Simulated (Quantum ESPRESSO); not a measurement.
# Angle-resolved view of the (001) face of hcp Mg (6-atom slab), part 5 of 6

Wanted: the bands by layer, the work function or ionisation potential, and valence spectra of the (001) face of hcp Mg (6-atom slab).

From the literature, measured:
- Work function, clean Mg(0001) work function: 3.84 eV (clean Mg surface, quoted literature value; literature value quoted for comparison; surface orientation of the measured sample not stated explicitly). Quoted in “O adsorption and incipient oxidation of the Mg(0001) surface”, 2003, arxiv:cond-mat/0307038.
- Relaxation, expansion of first interlayer distance relative to bulk spacing: 1.7 % (clean Mg(0001), quoted literature value; literature value quoted for comparison; temperature not stated). Quoted in “O adsorption and incipient oxidation of the Mg(0001) surface”, 2003, arxiv:cond-mat/0307038.

Quantum ESPRESSO 7.5; DFT, PBEsol, plane waves, ultrasoft GBRV pseudopotentials, scalar-relativistic.

So far. Step 2 (The crystal that the slab is cut from: self-consistent …): The run ends at a pressure of -1.16 GPa. Step 4 (Projected DOS and spectra): At the Fermi level the DOS is 0.91 states/eV a cell.

## Step 6: Self-consistent run

The self-consistent run comes first.

scf.in

```
&control
  calculation = 'scf'
  prefix = 'pes'
  outdir = './tmp'
  pseudo_dir = './pp'
  tprnfor = .true.
/
&system
  ibrav = 0
  nat = 6
  ntyp = 1
  ecutwfc = 40.0
  ecutrho = 200.0
  occupations = 'smearing'
  nbnd = 39
  smearing = 'fd'
  degauss = 0.00367
/
&electrons
  conv_thr = 3.6e-08
  mixing_beta = 0.3
  electron_maxstep = 120
  mixing_mode = 'local-TF'
/
ATOMIC_SPECIES
Mg 24.3050 mg_pbesol_v1.4.uspp.F.UPF
CELL_PARAMETERS angstrom
 3.209299960 0.000000000 0.000000000
 -1.604649980 2.779334000 0.000000000
 0.000000000 0.000000000 29.025749650
ATOMIC_POSITIONS crystal
Mg 0.333333330 0.666666670 0.722364560
Mg 0.666666670 0.333333330 0.632530680
Mg 0.333333330 0.666666670 0.544876530
Mg 0.666666670 0.333333330 0.455123470
Mg 0.333333330 0.666666670 0.367469320
Mg 0.666666670 0.333333330 0.277635440
K_POINTS automatic
12 12 1 0 0 0
```

Launch:

```console
> OMP_NUM_THREADS=1 mpirun -n 4 pw.x -nk 4 -in scf.in > scf.out
```

Output:

```text
[banner, memory and clock lines left out]
Program PWSCF v.7.5 starts

          URL

     Message from routine setup:
     using ibrav=0 with symmetry is DISCOURAGED, use correct ibrav instead

     G-vector sticks info

     bravais-lattice index     =            0
     lattice parameter (alat)  =       6.0647  a.u.
     unit-cell volume          =    1747.1536 (a.u.)^3
     number of atoms/cell      =            6
     number of atomic types    =            1
     number of electrons       =        60.00
     number of Kohn-Sham states=           39
     kinetic-energy cutoff     =      40.0000  Ry
     charge density cutoff     =     200.0000  Ry
     scf convergence threshold =      3.6E-08
     mixing beta               =       0.3000
     number of iterations used =            8  local-TF  mixing
     Exchange-correlation= SLA  PW   PSX  PSC
                           (   1   4  10   8   0   0   0)

     celldm(1)=   6.064698  celldm(2)=   0.000000  celldm(3)=   0.000000
     celldm(4)=   0.000000  celldm(5)=   0.000000  celldm(6)=   0.000000

     crystal axes: (cart. coord. in units of alat)
               a(1) = (   1.000000   0.000000   0.000000 )
               a(2) = (  -0.500000   0.866025   0.000000 )
               a(3) = (   0.000000   0.000000   9.044262 )

     reciprocal axes: (cart. coord. in units 2 pi/alat)
               b(1) = (  1.000000  0.577351 -0.000000 )
               b(2) = (  0.000000  1.154701  0.000000 )
               b(3) = (  0.000000 -0.000000  0.110567 )

     PseudoPot. # 1 for Mg read from file:
     ./pp/mg_pbesol_v1.4.uspp.F.UPF
     Pseudo is Ultrasoft, Zval = 10.0
     Generated by new atomic code, or converted to UPF format
     Using radial grid of  821 points,  7 beta functions with:
                l(1) =   0
                l(2) =   0
                l(3) =   0
                l(4) =   1
                l(5) =   1
                l(6) =   2
                l(7) =   2
     Q(r) pseudized with  8 coefficients,  rinner =    1.200   1.200   1.200
                                                       1.200   1.200

     atomic species   valence    mass     pseudopotential
     Mg               10.00    24.30500     Mg( 1.00)

     12 Sym. Ops., with inversion, found

   Cartesian axes

     site n.     atom                  positions (alat units)
         1        Mg     tau(   1) = (  -0.0000000   0.5773500   6.5332543  )
         2        Mg     tau(   2) = (   0.5000000   0.2886750   5.7207732  )
         3        Mg     tau(   3) = (  -0.0000000   0.5773500   4.9280061  )
         4        Mg     tau(   4) = (   0.5000000   0.2886750   4.1162559  )
         5        Mg     tau(   5) = (  -0.0000000   0.5773500   3.3234888  )
         6        Mg     tau(   6) = (   0.5000000   0.2886750   2.5110077  )

     number of k points=    19  Fermi-Dirac smearing, width (Ry)=  0.0037
                       cart. coord. in units 2pi/alat
        k(    1) = (   0.0000000   0.0000000   0.0000000), wk =   0.0138889
        k(    2) = (   0.0000000   0.0962251   0.0000000), wk =   0.0833333
        k(    3) = (   0.0000000   0.1924502   0.0000000), wk =   0.0833333
        k(    4) = (   0.0000000   0.2886753   0.0000000), wk =   0.0833333
        k(    5) = (   0.0000000   0.3849004   0.0000000), wk =   0.0833333
        k(    6) = (   0.0000000   0.4811254   0.0000000), wk =   0.0833333
        k(    7) = (   0.0000000  -0.5773505   0.0000000), wk =   0.0416667
        k(    8) = (   0.0833333   0.1443376   0.0000000), wk =   0.0833333
        k(    9) = (   0.0833333   0.2405627   0.0000000), wk =   0.1666667
        k(   10) = (   0.0833333   0.3367878   0.0000000), wk =   0.1666667
        k(   11) = (   0.0833333   0.4330129   0.0000000), wk =   0.1666667
        k(   12) = (   0.0833333   0.5292380   0.0000000), wk =   0.1666667
        k(   13) = (   0.1666667   0.2886753   0.0000000), wk =   0.0833333
        k(   14) = (   0.1666667   0.3849004   0.0000000), wk =   0.1666667
        k(   15) = (   0.1666667   0.4811254   0.0000000), wk =   0.1666667
        k(   16) = (   0.1666667   0.5773505   0.0000000), wk =   0.0833333
        k(   17) = (   0.2500000   0.4330129   0.0000000), wk =   0.0833333
        k(   18) = (   0.2500000   0.5292380   0.0000000), wk =   0.1666667
        k(   19) = (   0.3333333   0.5773505   0.0000000), wk =   0.0277778

     Dense  grid:    83617 G-vectors     FFT dimensions: (  27,  27, 250)

     Smooth grid:    59585 G-vectors     FFT dimensions: (  25,  25, 225)

     Initial potential from superposition of free atoms

     starting charge      58.1986, renormalised to      60.0000

     negative rho (up, down):  6.042E-04 0.000E+00
     Starting wfcs are   30 randomized atomic wfcs +    9 random wfcs

     per-process dynamical memory:    80.1 Mb

     Self-consistent Calculation

     iteration #  1     ecut=    40.00 Ry     beta= 0.30
     Davidson diagonalization with overlap
     ethr =  1.00E-02,  avg # of iterations =  8.1

     negative rho (up, down):  7.296E-04 0.000E+00

     total energy              =    -750.95799613 Ry
     estimated scf accuracy    <       0.91353068 Ry

     iteration #  2     ecut=    40.00 Ry     beta= 0.30
     Davidson diagonalization with overlap
     ethr =  1.52E-03,  avg # of iterations =  1.2

     negative rho (up, down):  3.361E-03 0.000E+00

     total energy              =    -750.58678067 Ry
     estimated scf accuracy    <       0.55869471 Ry

     iteration #  3     ecut=    40.00 Ry     beta= 0.30
     Davidson diagonalization with overlap
     ethr =  9.31E-04,  avg # of iterations =  2.0

     negative rho (up, down):  1.100E-02 0.000E+00

     total energy              =    -750.64978505 Ry
     estimated scf accuracy    <       0.05263196 Ry

     iteration #  4     ecut=    40.00 Ry     beta= 0.30
     Davidson diagonalization with overlap
     ethr =  8.77E-05,  avg # of iterations =  3.7

     negative rho (up, down):  1.624E-02 0.000E+00

     total energy              =    -750.64968128 Ry
     estimated scf accuracy    <       0.00905116 Ry

     iteration #  5     ecut=    40.00 Ry     beta= 0.30
     Davidson diagonalization with overlap
     ethr =  1.51E-05,  avg # of iterations =  4.3

     negative rho (up, down):  1.411E-02 0.000E+00

     total energy              =    -750.65019873 Ry
     estimated scf accuracy    <       0.00187568 Ry

     iteration #  6     ecut=    40.00 Ry     beta= 0.30
     Davidson diagonalization with overlap
     ethr =  3.13E-06,  avg # of iterations =  5.8

     negative rho (up, down):  1.186E-02 0.000E+00

     total energy              =    -750.65005124 Ry
     estimated scf accuracy    <       0.00081743 Ry

     iteration #  7     ecut=    40.00 Ry     beta= 0.30
     Davidson diagonalization with overlap
     ethr =  1.36E-06,  avg # of iterations =  3.4

     negative rho (up, down):  5.866E-03 0.000E+00

     total energy              =    -750.64955588 Ry
     estimated scf accuracy    <       0.00047218 Ry

     iteration #  8     ecut=    40.00 Ry     beta= 0.30
     Davidson diagonalization with overlap
     ethr =  7.87E-07,  avg # of iterations =  5.2

     negative rho (up, down):  2.099E-03 0.000E+00

     total energy              =    -750.64967893 Ry
     estimated scf accuracy    <       0.00009400 Ry

     iteration #  9     ecut=    40.00 Ry     beta= 0.30
     Davidson diagonalization with overlap
     ethr =  1.57E-07,  avg # of iterations =  4.2

     negative rho (up, down):  6.617E-04 0.000E+00

     total energy              =    -750.64961137 Ry
     estimated scf accuracy    <       0.00007089 Ry

     iteration # 10     ecut=    40.00 Ry     beta= 0.30
     Davidson diagonalization with overlap
     ethr =  1.18E-07,  avg # of iterations =  3.7

     negative rho (up, down):  4.136E-05 0.000E+00

     total energy              =    -750.64963291 Ry
     estimated scf accuracy    <       0.00000712 Ry

     iteration # 11     ecut=    40.00 Ry     beta= 0.30
     Davidson diagonalization with overlap
     ethr =  1.19E-08,  avg # of iterations =  4.2

     negative rho (up, down):  4.528E-05 0.000E+00

     total energy              =    -750.64963436 Ry
     estimated scf accuracy    <       0.00000018 Ry

     iteration # 12     ecut=    40.00 Ry     beta= 0.30
     Davidson diagonalization with overlap
     ethr =  2.98E-10,  avg # of iterations =  2.0

     negative rho (up, down):  4.341E-05 0.000E+00

     total energy              =    -750.64963380 Ry
     estimated scf accuracy    <       0.00000004 Ry

     iteration # 13     ecut=    40.00 Ry     beta= 0.30
     Davidson diagonalization with overlap
     ethr =  6.21E-11,  avg # of iterations =  2.6

     negative rho (up, down):  3.636E-05 0.000E+00

     End of self-consistent calculation

          k = 0.0000 0.0000 0.0000 (  7359 PWs)   bands (ev):

   -74.7579 -74.7579 -74.5119 -74.5105 -74.4973 -74.4973 -41.7397 -41.7397
   -41.6927 -41.6927 -41.6927 -41.6927 -41.4841 -41.4730 -41.4619 -41.4619
   -41.4595 -41.4595 -41.4589 -41.4545 -41.4444 -41.4444 -41.4444 -41.4444
    -5.6119  -5.2111  -4.5372  -3.6861  -2.5413  -1.1821   0.0073   1.7241
     3.1854   4.3197   4.6990   5.7967   5.8085   7.6840   7.7048

          k = 0.0000 0.0962 0.0000 (  7433 PWs)   bands (ev):

   -74.7577 -74.7577 -74.5117 -74.5104 -74.4971 -74.4971 -41.7395 -41.7395
   -41.6942 -41.6942 -41.6931 -41.6931 -41.4836 -41.4729 -41.4631 -41.4623
   -41.4620 -41.4599 -41.4580 -41.4548 -41.4459 -41.4458 -41.4448 -41.4447
    -5.4762  -5.0759  -4.4027  -3.5527  -2.4090  -1.0503   0.1329   1.8509
     3.3117   4.4481   4.8314   5.9227   5.9361   7.7991   7.8234

          k = 0.0000 0.1925 0.0000 (  7439 PWs)   bands (ev):

   -74.7574 -74.7574 -74.5113 -74.5101 -74.4968 -74.4968 -41.7390 -41.7390
   -41.6983 -41.6983 -41.6941 -41.6941 -41.4821 -41.4735 -41.4667 -41.4658
   -41.4635 -41.4608 -41.4576 -41.4557 -41.4499 -41.4494 -41.4458 -41.4458
    -5.0703  -4.6716  -4.0007  -3.1537  -2.0136  -0.6572   0.5095   2.2269
     3.6834   4.8276   5.2256   6.2856   6.3066   7.3355   7.6619

          k = 0.0000 0.2887 0.0000 (  7439 PWs)   bands (ev):

   -74.7570 -74.7570 -74.5108 -74.5097 -74.4964 -74.4964 -41.7383 -41.7383
   -41.7039 -41.7039 -41.6955 -41.6955 -41.4802 -41.4766 -41.4723 -41.4678
   -41.4652 -41.4621 -41.4578 -41.4576 -41.4550 -41.4536 -41.4472 -41.4471
    -4.3980  -4.0019  -3.3350  -2.4931  -1.3598  -0.0105   1.1372   2.8212
     4.2182   5.0313   5.3568   5.4033   5.8827   6.0149   6.5841

          k = 0.0000 0.3849 0.0000 (  7468 PWs)   bands (ev):

[...]
3.1208   3.7621   3.9347   4.5575   5.2458   5.7364   6.8375

          k = 0.0000 0.4811 0.0000 (  7486 PWs)   bands (ev):

[...]
2.1957   2.7089   3.1428   3.8087   4.8596   5.2193   6.1888

          k = 0.0000-0.5774 0.0000 (  7472 PWs)   bands (ev):

[...]
2.1160   2.2414   3.4140   3.6153   4.4267   4.6773   6.2187

          k = 0.0833 0.1443 0.0000 (  7430 PWs)   bands (ev):

[...]
3.5612   4.7027   5.0951   6.1699   6.1873   8.0076   8.0318

          k = 0.0833 0.2406 0.0000 (  7437 PWs)   bands (ev):

[...]
4.0386   5.1904   5.6085   6.2319   6.5038   6.5713   6.7611

          k = 0.0833 0.3368 0.0000 (  7433 PWs)   bands (ev):

[...]
4.1033   4.1754   4.8281   5.0249   5.5967   6.0943   6.4271

          k = 0.0833 0.4330 0.0000 (  7466 PWs)   bands (ev):

[...]
2.6544   2.9089   3.6848   4.4401   4.7506   5.7804   5.8792

          k = 0.0833 0.5292 0.0000 (  7464 PWs)   bands (ev):

[...]
1.9583   2.8913   3.0320   3.9141   4.3390   5.4042   5.5157

          k = 0.1667 0.2887 0.0000 (  7442 PWs)   bands (ev):

[...]
4.5304   5.1746   5.5109   5.5597   5.7454   5.8824   6.0500

          k = 0.1667 0.3849 0.0000 (  7465 PWs)   bands (ev):

[...]
3.4830   4.0521   4.1007   4.7654   4.8099   5.0151   5.6282

          k = 0.1667 0.4811 0.0000 (  7491 PWs)   bands (ev):

[...]
2.5266   3.0524   3.5146   3.9888   4.1343   4.8691   5.1988

          k = 0.1667 0.5774 0.0000 (  7508 PWs)   bands (ev):

[...]
2.4928   2.5471   3.5150   3.7805   4.5397   4.6406   4.9183

          k = 0.2500 0.4330 0.0000 (  7508 PWs)   bands (ev):

[...]
3.0431   3.0607   3.4116   3.4915   3.6133   4.5503   4.7493

          k = 0.2500 0.5292 0.0000 (  7524 PWs)   bands (ev):

   -74.7559 -74.7559 -74.5093 -74.5090 -74.4954 -74.4954 -41.7366 -41.7366
   -41.7111 -41.7111 -41.7048 -41.7048 -41.4824 -41.4813 -41.4763 -41.4728
   -41.4712 -41.4694 -41.4614 -41.4605 -41.4584 -41.4578 -41.4557 -41.4556
    -0.7310  -0.3538   0.2713   0.7633   1.0141   1.1115   1.9267   2.1656
     2.2085   2.5906   2.8522   3.6236   3.8098   3.9591   4.3501

          k = 0.3333 0.5774 0.0000 (  7512 PWs)   bands (ev):

   -74.7559 -74.7559 -74.5091 -74.5091 -74.4953 -74.4953 -41.7365 -41.7365
   -41.7085 -41.7085 -41.7084 -41.7084 -41.4801 -41.4801 -41.4792 -41.4748
   -41.4701 -41.4701 -41.4600 -41.4599 -41.4586 -41.4586 -41.4574 -41.4574
     0.6460   0.6587   0.6587   0.9930   0.9930   1.0093   1.5440   1.5440
     1.6246   2.3965   3.0184   3.0184   3.4598   3.9702   3.9702

     the Fermi energy is     1.1325 ev

!    total energy              =    -750.64963374 Ry
     estimated scf accuracy    <          5.7E-09 Ry
     smearing contrib. (-TS)   =      -0.00220989 Ry
     internal energy E=F+TS    =    -750.64742385 Ry

     The total energy is F=E-TS. E is the sum of the following terms:
     one-electron contribution =   -3533.73049816 Ry
     hartree contribution      =    1743.38251945 Ry
     xc contribution           =     -99.43235691 Ry
     ewald contribution        =    1139.13291176 Ry

     convergence has been achieved in  13 iterations

     Forces acting on atoms (cartesian axes, Ry/au):

     atom    1 type  1   force =    -0.00000000   -0.00000000   -0.00094499
     atom    2 type  1   force =     0.00000000    0.00000000    0.00071657
     atom    3 type  1   force =    -0.00000000   -0.00000000   -0.00309865
     atom    4 type  1   force =     0.00000000    0.00000000    0.00309865
     atom    5 type  1   force =     0.00000000    0.00000000   -0.00071657
     atom    6 type  1   force =     0.00000000    0.00000000    0.00094499

     Total force =     0.004692     Total SCF correction =     0.000106

     XML data file, charge density, pseudopotentials, collected wavefunctions

                                        0.00s GPU  (     371 calls)
```

Elapsed: 33 s, on 4 MPI ranks of Intel Xeon Platinum 8488C (Sapphire Rapids), shared host.

## Step 7: Planar potential and vacuum level

pp.x writes the bare plus Hartree potential and average.x takes its planar mean, whose flat part in the vacuum is the vacuum level.

pp.in

```
&inputpp
  prefix = 'pes'
  outdir = './tmp'
  filplot = 'v.dat'
  plot_num = 11
/
```

average.in

```
1
v.dat
1.0
400
3
3.779
```

Launch:

```console
> OMP_NUM_THREADS=1 pp.x -in pp.in > pp.out
> OMP_NUM_THREADS=1 average.x < average.in > average.out
```

Output:

```text
[banner, memory and clock lines left out]
Program POST-PROC v.7.5 starts

          URL

     ./tmp/pes.save/

     IMPORTANT: XC functional enforced from input :
     Exchange-correlation= PBESOL
                           (   1   4  10   8   0   0   0)
     Any further DFT definition will be discarded
     Please, verify this is what you really want

     G-vector sticks info

     negative rho (up, down):  3.636E-05 0.000E+00

     Calling punch_plot, plot_num =  11
     Writing data to file  v.dat
     Message from routine chdens:
     namelist plot not found or invalid, exiting
```

Run time: 2.6 s. Hardware: 1 MPI rank.

This step gave:

```yaml
work_function_upper_face: 3.767 eV
work_function_lower_face: 3.767 eV
```

The planar mean, electrostatic potential oscillates, so the rows of the table below give means over windows of 2.58 Å about each position, cut where the curve ends. Its maxima inside the range that stand out by 2 % of the span (Å: eV): 9.4: 1.04, 12.0: 0.882, 14.5: 1.07, 17.1: 0.882, 19.7: 1.04. Its minima: 8.1: -10.9, 10.7: -10.9, 13.2: -10.9, 15.8: -10.9, 18.4: -10.9, 21.0: -10.9.

From the Fermi level. The planar mean, electrostatic potential by z; means over each step:

| z (Å) | planar mean, electrostatic potential (eV) |
| --- | --- |
| 1.29 | 3.77 |
| 3.87 | 3.76 |
| 6.45 | 1.32 |
| 9.03 | -3.68 |
| 11.61 | -3.90 |
| 14.19 | -3.68 |
| 16.77 | -3.91 |
| 19.35 | -3.66 |
| 21.93 | -2.03 |
| 24.51 | 3.73 |
| 27.09 | 3.77 |

(Part 5 of 6 ends here.)

[Logs are printed without paths, hosts, clocks, repeated set-up lines and the standing remarks that a program may print on its own settings, such as how far it seeks lower states.]

[Hosts, paths, dates, database ids (printed as entryN), source tags and the programs' standing remarks are cut or masked in the printed files.]

[Maps of the electrostatic potential energy from the unnamed code leave out the sawtooth potential of an applied field or a dipole correction, so their vacuum need not be flat; work functions include it.]
